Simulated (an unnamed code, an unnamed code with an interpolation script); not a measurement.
# Settings in Wannier-interpolated G0W0: K2PdBr4 (P4/mmm), part 2 of 2

Wanted: errors and cost of interpolated bands of K2PdBr4 (P4/mmm) under coarser or faulty settings.

unnamed code; maximally localised Wannier functions, LDA, plane waves, PAW; PAW set soft_1. Known limits of the many-body steps: not at the basis limit; no spin polarisation; d states lean on the start; no spin-orbit coupling; coarse k mesh.

So far. Step 3 (Wannier model on 2×2×4): Near the gap the model misses directly solved bands by 5.6 meV r.m.s. and by 36 meV at most in the window tested. This tests the starting bands, not the corrections carried with them.

## (5) G0W0: 2×2×4 mesh, 796 empty bands, screening to 130 eV, PAW set soft_1 files

Now the one-shot GW correction: screening in the RPA, then the self-energy of the levels asked for.

This step: G0W0 on LDA, plane waves, PAW; PAW set soft_1.

Contents of input.yaml:

```yaml
crystal:
  lattice:
    - [7.409, 0.0, 0.0]
    - [0.0, 7.409, 0.0]
    - [0.0, 0.0, 4.309]
  atoms:
    - { symbol: K, position: [0.5, 0.0, 0.5] }
    - { symbol: K, position: [0.0, 0.5, 0.5] }
    - { symbol: Pd, position: [0.0, 0.0, 0.0] }
    - { symbol: Br, position: [0.23323, 0.23323, 0.0] }
    - { symbol: Br, position: [0.76677, 0.23323, 0.0] }
    - { symbol: Br, position: [0.76677, 0.76677, 0.0] }
    - { symbol: Br, position: [0.23323, 0.76677, 0.0] }
kpoints:
  mp_grid: { grid: [2, 2, 4] }
hamiltonian:
  xc: lda
  pseudopotentials: { kind: paw, paw: { folder: soft_1 }, xc_functional: pbe }
scf:
  occupations: { method: fixed }
gw:
  n_empty_bands: 796
  ecut_chi: 130.0
  qp_bands: [v16, c1]
  screening: { model: contour_deformation }
```

The run is started by

```
$ dft run input.yaml --threads 8 --pin off --max-ram 18432MiB --backend cpu --events-out ev --progress --plain --runs-dir out
```

Numbers of over 12 decimals in the logs are rounded to 6 here.

The program printed:

```text
[...]
Crystal: 7 atoms, lattice volume = 236.535 Å³
Basis set: ecut = 420 eV, 4615 PW (Γ)
Bands: 39, of which v1, the nominal top of the filled ones, is band 32 counted from 1 (31 counted from 0)
Symmetry: 16 space group operations
[...]
k-points: 9 of 16
[...]
8    21     -0.3702   -21.5501     3.7872   -16.7184  0.7173    -1.5167    -1.4147  root ?
[...]
8    30      1.9543   -28.4210     4.1596   -23.4005  0.7256     1.0613     1.0934  root
     8    31      2.0437   -27.7742     3.8428   -23.0489  0.7371     1.1344     1.1612  root
     8    32      2.2614   -29.7007     4.0853   -24.8265  0.7338     1.4546     1.4725  root
     8    33      3.6551   -17.4477    -2.9215   -21.5348  0.7645     4.8408     4.8208  root
[key lines of the parts left out:]
SCF converged after 10 iterations
Free energy (F): -20620.534573 eV
Fermi energy:    2.404418 eV
```

The job ended after 4 min (8 threads of Intel Xeon at 2.60GHz (Ice Lake), shared host; peak memory 8.7 GiB; 29 min of CPU time).

The G0W0 gap on the mesh is 3.143 eV.

## (6) G0W0: 2×2×4 mesh, 370 empty bands, screening to 78 eV, PAW set soft_1 files

input.yaml: that of step 5 with these lines changed.

```diff
@@ -21,4 +21,4 @@
 gw:
-  n_empty_bands: 796
-  ecut_chi: 130.0
+  n_empty_bands: 370
+  ecut_chi: 78
   qp_bands: [v16, c1]
```

The program printed:

```text
[...]
Crystal: 7 atoms, lattice volume = 236.535 Å³
Basis set: ecut = 420 eV, 4615 PW (Γ)
Bands: 39, of which v1, the nominal top of the filled ones, is band 32 counted from 1 (31 counted from 0)
Symmetry: 16 space group operations
[...]
k-points: 9 of 16
[...]
4    33      4.1404   -18.2325    -2.8431   -22.4217  0.7614     5.5588     5.4865  root ?
[...]
8    30      1.9543   -28.4210     4.3313   -23.4005  0.7300     1.2472     1.2652  root
     8    31      2.0437   -27.7742     4.0323   -23.0489  0.7413     1.3363     1.3507  root
     8    32      2.2614   -29.7007     4.2665   -24.8265  0.7366     1.6438     1.6538  root
     8    33      3.6551   -17.4477    -2.7289   -21.5348  0.7711     5.0447     5.0134  root
[key lines of the parts left out:]
SCF converged after 10 iterations
Free energy (F): -20620.534573 eV
Fermi energy:    2.404418 eV
```

Run time: 48 s. Hardware: 8 threads; peak memory 3.2 GiB.

The G0W0 gap on the mesh is 3.129 eV.

## (7) G0W0: 2×2×4 mesh, 796 empty bands, screening to 130 eV, plasmon pole, PAW set soft_1 files

input.yaml: that of step 6 with these lines changed.

```diff
@@ -21,5 +21,5 @@
 gw:
-  n_empty_bands: 370
-  ecut_chi: 78
+  n_empty_bands: 796
+  ecut_chi: 130.0
   qp_bands: [v16, c1]
-  screening: { model: contour_deformation }
+  screening: { model: godby_needs }
```

The program printed:

```text
[...]
Crystal: 7 atoms, lattice volume = 236.535 Å³
Basis set: ecut = 420 eV, 4615 PW (Γ)
Bands: 39, of which v1, the nominal top of the filled ones, is band 32 counted from 1 (31 counted from 0)
Symmetry: 16 space group operations
[...]
k-points: 9 of 16
[...]
8    22      0.0929   -18.2435     2.6656   -14.2263  0.7701    -1.2564    -1.2587  root ?
[...]
8    30      1.9543   -28.4210     4.1835   -23.4005  0.7703     1.1136     1.1173  root
     8    31      2.0437   -27.7742     3.8999   -23.0489  0.7734     1.2130     1.2183  root
     8    32      2.2614   -29.7007     4.1584   -24.8265  0.7682     1.5415     1.5456  root
     8    33      3.6551   -17.4477    -2.7502   -21.5348  0.7887     4.9988     4.9921  root
[key lines of the parts left out:]
SCF converged after 10 iterations
Free energy (F): -20620.534573 eV
Fermi energy:    2.404418 eV
```

Wall time 9.2 min (8 threads); peak memory 8.9 GiB.

The G0W0 gap on the mesh is 3.227 eV.

## (8) Interpolated results

Times are wall times on 8 threads of Intel Xeon at 2.60GHz (Ice Lake), shared host, good to a factor of about two.

```
GW mesh  empty bands  cutoff (eV)            frequency  gap on mesh (eV)  gap over zone (eV)  direct gap (eV)  valence width (eV)  GW time
  2×2×4          796          130  contour deformation             3.143               3.143            3.186               4.095    4 min
  2×2×4          370           78  contour deformation             3.129               3.129            3.161               4.143     48 s
  2×2×4          796          130         plasmon pole             3.227               3.227            3.293               4.405  9.2 min
```

## (9) Results

| Property | Result |
| --- | --- |
| 2×2×4 mesh, 796 empty bands, screening to 130 eV, PAW set soft_1 files | 3.14 eV |
| 2×2×4 mesh, 370 empty bands, screening to 78 eV, PAW set soft_1 files | 3.13 eV |
| 2×2×4 mesh, 796 empty bands, screening to 130 eV, plasmon pole, PAW set soft_1 files | 3.23 eV |

The largest change, +0.08 eV in the gap over the zone, comes with 2×2×4 mesh, 796 empty bands, screening to 130 eV, plasmon pole, PAW set soft_1 files. The first run is a reference, not a converged one, and where a row moves several settings no single cause can be named. Coarser Wannier mesh (2×2×4): the miss near the gap goes from under 1 (the model on 4×4×8) to 6 meV and the total spread from 25.9 to 24.5 Å². Nothing frozen (2×2×4): the miss near the gap goes from 6 (the model on 2×2×4) to 6 meV and the total spread from 24.5 to 24.4 Å². With 2×2×4 mesh, 370 empty bands, screening to 78 eV, PAW set soft_1 files the gap over the zone moves by −0.01 eV and that on the mesh by −0.01 eV. With 2×2×4 mesh, 796 empty bands, screening to 130 eV, plasmon pole, PAW set soft_1 files the gap over the zone moves by +0.08 eV and that on the mesh by +0.08 eV. Gaps over the zone and on the mesh differ where an edge lies off the mesh, or where a GW run starts from another density: the starting gap over the zone is 1.081 eV, on the GW meshes it is 1.081 eV. The 2×2×4 mesh is coarse for this cell (its supercell is 15 Å along the shortest edge). The RPA ε∞ on it, from the LDA start, is 2.50 and 3.29; such meshes misread the long-range screening, most where the gap is narrow. The runs have no spin polarisation. For a closed low-spin shell that is the natural state; where a d or f shell is open it is a constraint, and the gap is then not the crystal's own. With d states at the gap, one-shot GW leans hard on its start. The many-body steps are scalar-relativistic: spin-orbit coupling is not in them.

[Paths, hosts, dates, memory and timing lines, banners, echoed tables and standing remarks are left out of the program output.]

[Logs are printed without paths, hosts, clocks, repeated set-up lines and the standing remarks that a program may print on its own settings, such as how far it seeks lower states.]

[Runs of the session that timed out or met a known fault of the program may be left out.]

[Hosts, paths, dates, database ids (printed as entryN), source tags and the programs' standing remarks are cut or masked in the printed files.]
